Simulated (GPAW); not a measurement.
**Optical response of CaSe**

Aim: the dielectric function of CaSe, and the optical constants that follow from it. The cell comes from an older database entry, whose edges can differ from later determinations, mostly by under a per cent.

Main program and level: GPAW 26.7.0; DFT, PBE, plane-wave PAW (GPAW data sets), scalar-relativistic, RPA, optical limit.

This is a report of a sequence of runs, with most program output left out.

The database entry behind the starting cell differs from later determinations by our own check (0.1 to 0.3 % short, probably kX units), so it need not match the best structure at ambient conditions.

## (1) The starting structure

It takes space group Fm-3m (No. 225, cubic). Conventional cell: a = 5.912 Å, b = 5.912 Å, c = 5.912 Å, α = 90.00°, β = 90.00°, γ = 90.00°. Nearest to Se lie 6 Ca at 2.96 Å. Nearest to Ca lie 6 Se at 2.96 Å. Farther neighbours and most contacts between anions are not listed.

## (2) Ground state

The self-consistent density comes first; it also tells whether there is a gap, which decides the occupations and the need for a Drude term.

This step: DFT, PBE, plane-wave PAW (GPAW data sets), scalar-relativistic, ground state (GPAW 26.7.0).

gs.py

```python
from ase import Atoms
from ase.dft.bandgap import bandgap
from gpaw import GPAW, PW, FermiDirac

atoms = Atoms(['Se', 'Ca'],
              cell=[[0.000000000000, 2.956000000000, 2.956000000000],
                    [2.956000000000, 0.000000000000, 2.956000000000],
                    [2.956000000000, 2.956000000000, 0.000000000000]],
              scaled_positions=[[0.500000000000, 0.500000000000, 0.500000000000],
                                [0.000000000000, 0.000000000000, 0.000000000000]],
              pbc=[True, True, True])
atoms.calc = GPAW(mode=PW(500), xc='PBE', kpts={'size': (7, 7, 7), 'gamma': True},
                  occupations=FermiDirac(0.05), maxiter=150, txt='gs.txt')
print('energy (eV)', atoms.get_potential_energy())
print('Fermi level (eV)', atoms.calc.get_fermi_level())
print('valence electrons', atoms.calc.get_number_of_electrons())
print('gap (eV)', bandgap(atoms.calc, output=None)[0])
print('direct gap (eV)', bandgap(atoms.calc, direct=True, output=None)[0])
atoms.calc.write('gs.gpw')
```

Launch:

```sh
> OMP_NUM_THREADS=1 python gs.py
```

Run time: 7.1 s. Hardware: 1 thread of Arm Neoverse V1, shared host; peak memory 0.14 GiB.

This step gave:

```
energy                 : -9.562 eV
Fermi energy           : 5.837 eV
gap on the k-mesh      : 2.548 eV
direct gap on the mesh : 3.363 eV
electrons              : 16
```

There is a gap, 2.55 eV on this mesh (points off the mesh can give less), so no carriers' term is needed.

## (3) Bands for the response

At the fixed density, many empty bands are solved on the mesh of the response, since the spectrum sums over them.

This step: DFT, PBE, plane-wave PAW (GPAW data sets), scalar-relativistic, bands at fixed density (GPAW 26.7.0).

nscf.py

```python
from ase.dft.bandgap import bandgap
from gpaw import GPAW, FermiDirac

calc = GPAW('gs.gpw').fixed_density(kpts={'size': (10, 10, 10), 'gamma': True}, nbands=53, convergence={'bands': 47},
                                    occupations=FermiDirac(0.001), txt='nscf.txt')
print('gap (eV)', bandgap(calc, output=None)[0])
print('direct gap (eV)', bandgap(calc, direct=True, output=None)[0])
print('top band over the Fermi level (eV)', min(calc.get_eigenvalues(kpt=k)[46] for k in range(len(calc.get_ibz_k_points()))) - calc.get_fermi_level())
calc.write('full.gpw', mode='all')
```

Launch:

```sh
> OMP_NUM_THREADS=1 python nscf.py
```

Run time: 89 s. Hardware: 1 thread; peak memory 0.21 GiB.

Numbers from this step:

```
gap on the k-mesh      : 2.045 eV
direct gap on the mesh : 2.982 eV
```

## (4) Dielectric function, RPA

Transitions between filled and empty bands, summed over the zone, give the optical response, so mesh, band count and broadening shape it.

The induced potential is part of this response.

This step: DFT, PBE, plane-wave PAW (GPAW data sets), scalar-relativistic, RPA, optical limit (GPAW 26.7.0).

df.py

```python
from gpaw.response.df import DielectricFunction

df = DielectricFunction('full.gpw', frequencies={'type': 'nonlinear', 'domega0': 0.03, 'omega2': 8},
                        ecut=50,
                        eta=0.15,
                        nbands=47,
                        txt='df.txt')
for direction in ['x']:
    df.get_dielectric_function(xc='RPA', direction=direction, filename=f'df_{direction}.csv')
```

Launch:

```sh
> OMP_NUM_THREADS=1 python df.py
```

Elapsed: 13 s, on 1 thread; peak memory 0.26 GiB.

This step gave:

| Item | Value |
| --- | --- |
| electronic dielectric constant ε∞, mean over x, y and z (by symmetry where fewer were run) | 5.159 |
| main peak of Im epsilon, first axis | 5.520 eV |

Some rows of df_x.csv (energy; Re and Im without local fields; Re and Im with them):

```text
0.000000, 6.062072, 0.000000, 5.159363, 0.000000
0.429336, 6.097168, 0.024891, 5.186604, 0.019313
0.878195, 6.213717, 0.054358, 5.276971, 0.042107
1.347938, 6.441949, 0.094695, 5.453513, 0.073119
1.840057, 6.847747, 0.161305, 5.766077, 0.123874
2.356191, 7.604488, 0.311661, 6.344729, 0.237061
2.898142, 9.313654, 1.207717, 7.636969, 0.902273
3.467895, 9.618174, 4.316841, 7.903749, 3.146422
4.067647, 7.254349, 6.520502, 6.323343, 5.094129
4.699832, 4.975929, 7.688631, 4.424676, 5.975655
5.367152, 4.198207, 7.835523, 3.810837, 5.949426
6.072622, 1.932303, 7.418234, 2.191299, 5.575631
6.819608, 0.142434, 6.569411, 1.125987, 5.367004
7.611886, -2.341197, 4.849227, -1.271816, 4.782706
8.453705, -1.710378, 3.054786, -1.090466, 3.244515
9.349861, -0.436573, 1.626762, -0.484985, 1.453295
10.305790, 0.081973, 1.925130, 0.075896, 1.523396
11.327680, -0.491489, 2.388585, 0.347043, 1.895948
12.422601, -0.667162, 0.972117, -0.500072, 1.213882
13.598673, -0.152710, 0.710597, -0.084724, 0.686898
```

Values under the direct gap are tails of Lorentzian lines. The Im ε, E ∥ x by photon energy; read off at these points:

```tsv
photon energy (eV)	Im ε, E ∥ x
0.00	0
0.50	0.0227
1.00	0.0492
1.50	0.0860
2.00	0.149
2.50	0.301
3.00	1.29
3.50	3.22
4.00	5.16
4.50	6.09
4.61	6.30
5.00	5.65
5.50	6.38
6.00	5.70
6.28	6.23
6.50	5.58
7.00	5.80
7.50	5.38
8.00	3.55
8.50	3.18
9.00	2.06
9.50	1.43
10.00	1.71
10.50	1.69
11.00	1.64
11.50	2.24
12.00	1.50
12.50	1.12
13.00	0.880
13.50	0.723
```

Table of Re ε, E ∥ x by photon energy:

photon energy (eV), Re ε, E ∥ x and a bar from the least value:
```
      0.0       5.16 #####################
      0.5       5.20 #####################
      1.0       5.31 ######################
      1.5       5.53 ######################
      2.0       5.91 ########################
      2.5       6.59 ##########################
      3.0       7.82 ##############################
      3.5       7.91 ##############################
      4.0       6.54 ##########################
      4.5       5.77 #######################
      5.0       4.55 ###################
      5.5       3.41 ################
      6.0       2.11 ###########
      6.5       1.38 #########
      7.0       0.83 #######
      7.5      -1.02 #
      8.0      -0.98 ##
      8.5      -1.11 #
      9.0      -1.47 
      9.5      -0.29 ####
     10.0      -0.06 #####
     10.5       0.14 #####
     11.0       0.24 #####
     11.5       0.17 #####
     12.0      -0.42 ###
     12.5      -0.47 ###
     13.0      -0.24 ####
     13.5      -0.13 ####
```

The refractive index n and extinction k by photon energy:

```tsv
photon energy (eV)	n	k
0.0	2.27	0
0.5	2.28	0.00497
1.0	2.31	0.0107
1.5	2.35	0.0183
2.0	2.43	0.0306
2.5	2.57	0.0585
3.0	2.81	0.231
3.5	2.87	0.561
4.0	2.73	0.946
4.5	2.66	1.14
5.0	2.43	1.16
5.5	2.31	1.38
6.0	2.02	1.41
6.5	1.89	1.48
7.0	1.83	1.59
7.5	1.49	1.80
8.0	1.16	1.53
8.5	1.06	1.50
9.0	0.727	1.41
9.5	0.765	0.934
10.0	0.909	0.943
10.5	0.960	0.881
11.0	0.974	0.840
11.5	1.10	1.02
12.0	0.754	0.996
12.5	0.610	0.918
13.0	0.581	0.758
13.5	0.550	0.657
```

Values under the direct gap are tails of Lorentzian lines. Table of loss function −Im 1/ε at q → 0, E ∥ x by energy loss; read off at these points:

```tsv
energy loss (eV)	loss function −Im 1/ε at q → 0, E ∥ x
0.00	0
0.50	8.4e-4
1.00	0.00174
1.50	0.00281
2.00	0.00425
2.50	0.00690
3.00	0.0206
3.50	0.0441
4.00	0.0744
4.50	0.0865
5.00	0.107
5.50	0.122
6.00	0.154
6.50	0.169
7.00	0.169
7.50	0.179
8.00	0.262
8.50	0.280
9.00	0.322
9.50	0.672
10.00	0.582
10.50	0.587
11.00	0.598
11.50	0.443
12.00	0.616
12.50	0.759
13.00	1.06
13.50	1.34
13.86	1.63
```

The reflectivity at normal incidence, E ∥ x has structure finer than the step of the table below, so its rows give means over 0.5 eV, whole bins alone (the curve runs from 0 to 14.0 eV). Peaks (eV: height): 7.67: 37.4, 9.02: 42.1, 11.79: 29.4.

The reflectivity at normal incidence, E ∥ x by photon energy; means over each step:

photon energy (eV), reflectivity at normal incidence, E ∥ x (%) and a bar from the least value:
```
      0.5       15.2 
      1.0       15.6 
      1.5       16.3 #
      2.0       17.4 ###
      2.5       19.4 #####
      3.0       22.7 ##########
      3.5       25.2 #############
      4.0       26.2 ##############
      4.5       27.0 ###############
      5.0       26.3 ##############
      5.5       27.7 ################
      6.0       27.6 ################
      6.5       29.0 #################
      7.0       30.2 ###################
      7.5       35.9 ##########################
      8.0       33.8 ########################
      8.5       34.5 ########################
      9.0       38.8 ##############################
      9.5       23.4 ##########
     10.0       19.3 #####
     10.5       16.7 ##
     11.0       15.6 
     11.5       20.6 #######
     12.0       27.0 ###############
     12.5       28.0 ################
     13.0       23.8 ###########
     13.5       21.7 ########
```

From ε follow the optical constants at some laser and lamp lines:

```tsv
wavelength (nm)	n	k	R (%)	1/α
1064	2.32	0.013	15.8	6.6 µm
800	2.36	0.019	16.4	3.3 µm
633	2.42	0.029	17.3	1.7 µm
405	2.82	0.264	23.1	122 nm
365	2.87	0.517	24.7	56 nm
248	2.43	1.163	25.9	17 nm
193	1.90	1.517	29.0	10 nm
```

Below the direct gap, k and the depth come from the tails of the Lorentzian lines, not from transitions.

Rows near the edge hang on the gap, which this functional as a rule makes too small, and phonon-assisted absorption is left out.

## (5) What came out

```json
{
  "electronic dielectric constant ε∞, mean over x, y and z (by symmetry where fewer were run) (RPA)": "5.16",
  "main peak of Im epsilon, first axis": "5.52 eV"
}
```

**Reading.** At this level (PBE, RPA) CaSe has ε∞ = 5.16 and n = 2.29 at 1550 nm, and Im ε peaks at 5.5 eV. On the mesh the gap is 2.04 eV and the least direct gap 2.98 eV, so on this mesh the band edges lie at different points. Local fields change the static value along x from 6.06 to 5.16 (-15 %). Distinct maxima of Im ε, read by a parabola through the highest points, lie at 4.59 eV (6.3), 5.17 eV (6.2), 5.52 eV (6.4) and 6.29 eV (6.2). Excitons and phonon-assisted transitions are missing; PBE gaps are as a rule too small, which pulls the onset down and ε∞ up. The sum runs over mesh points, so small or evenly spaced maxima can still be ripples of the mesh.

[Machine, clock and banner lines and Python warnings are left out of the logs.]

[Logs are printed without paths, hosts, clocks, repeated set-up lines and the standing remarks that a program may print on its own settings, such as how far it seeks lower states.]

[Hosts, paths, dates, database ids (printed as entryN), source tags and the programs' standing remarks are cut or masked in the printed files.]
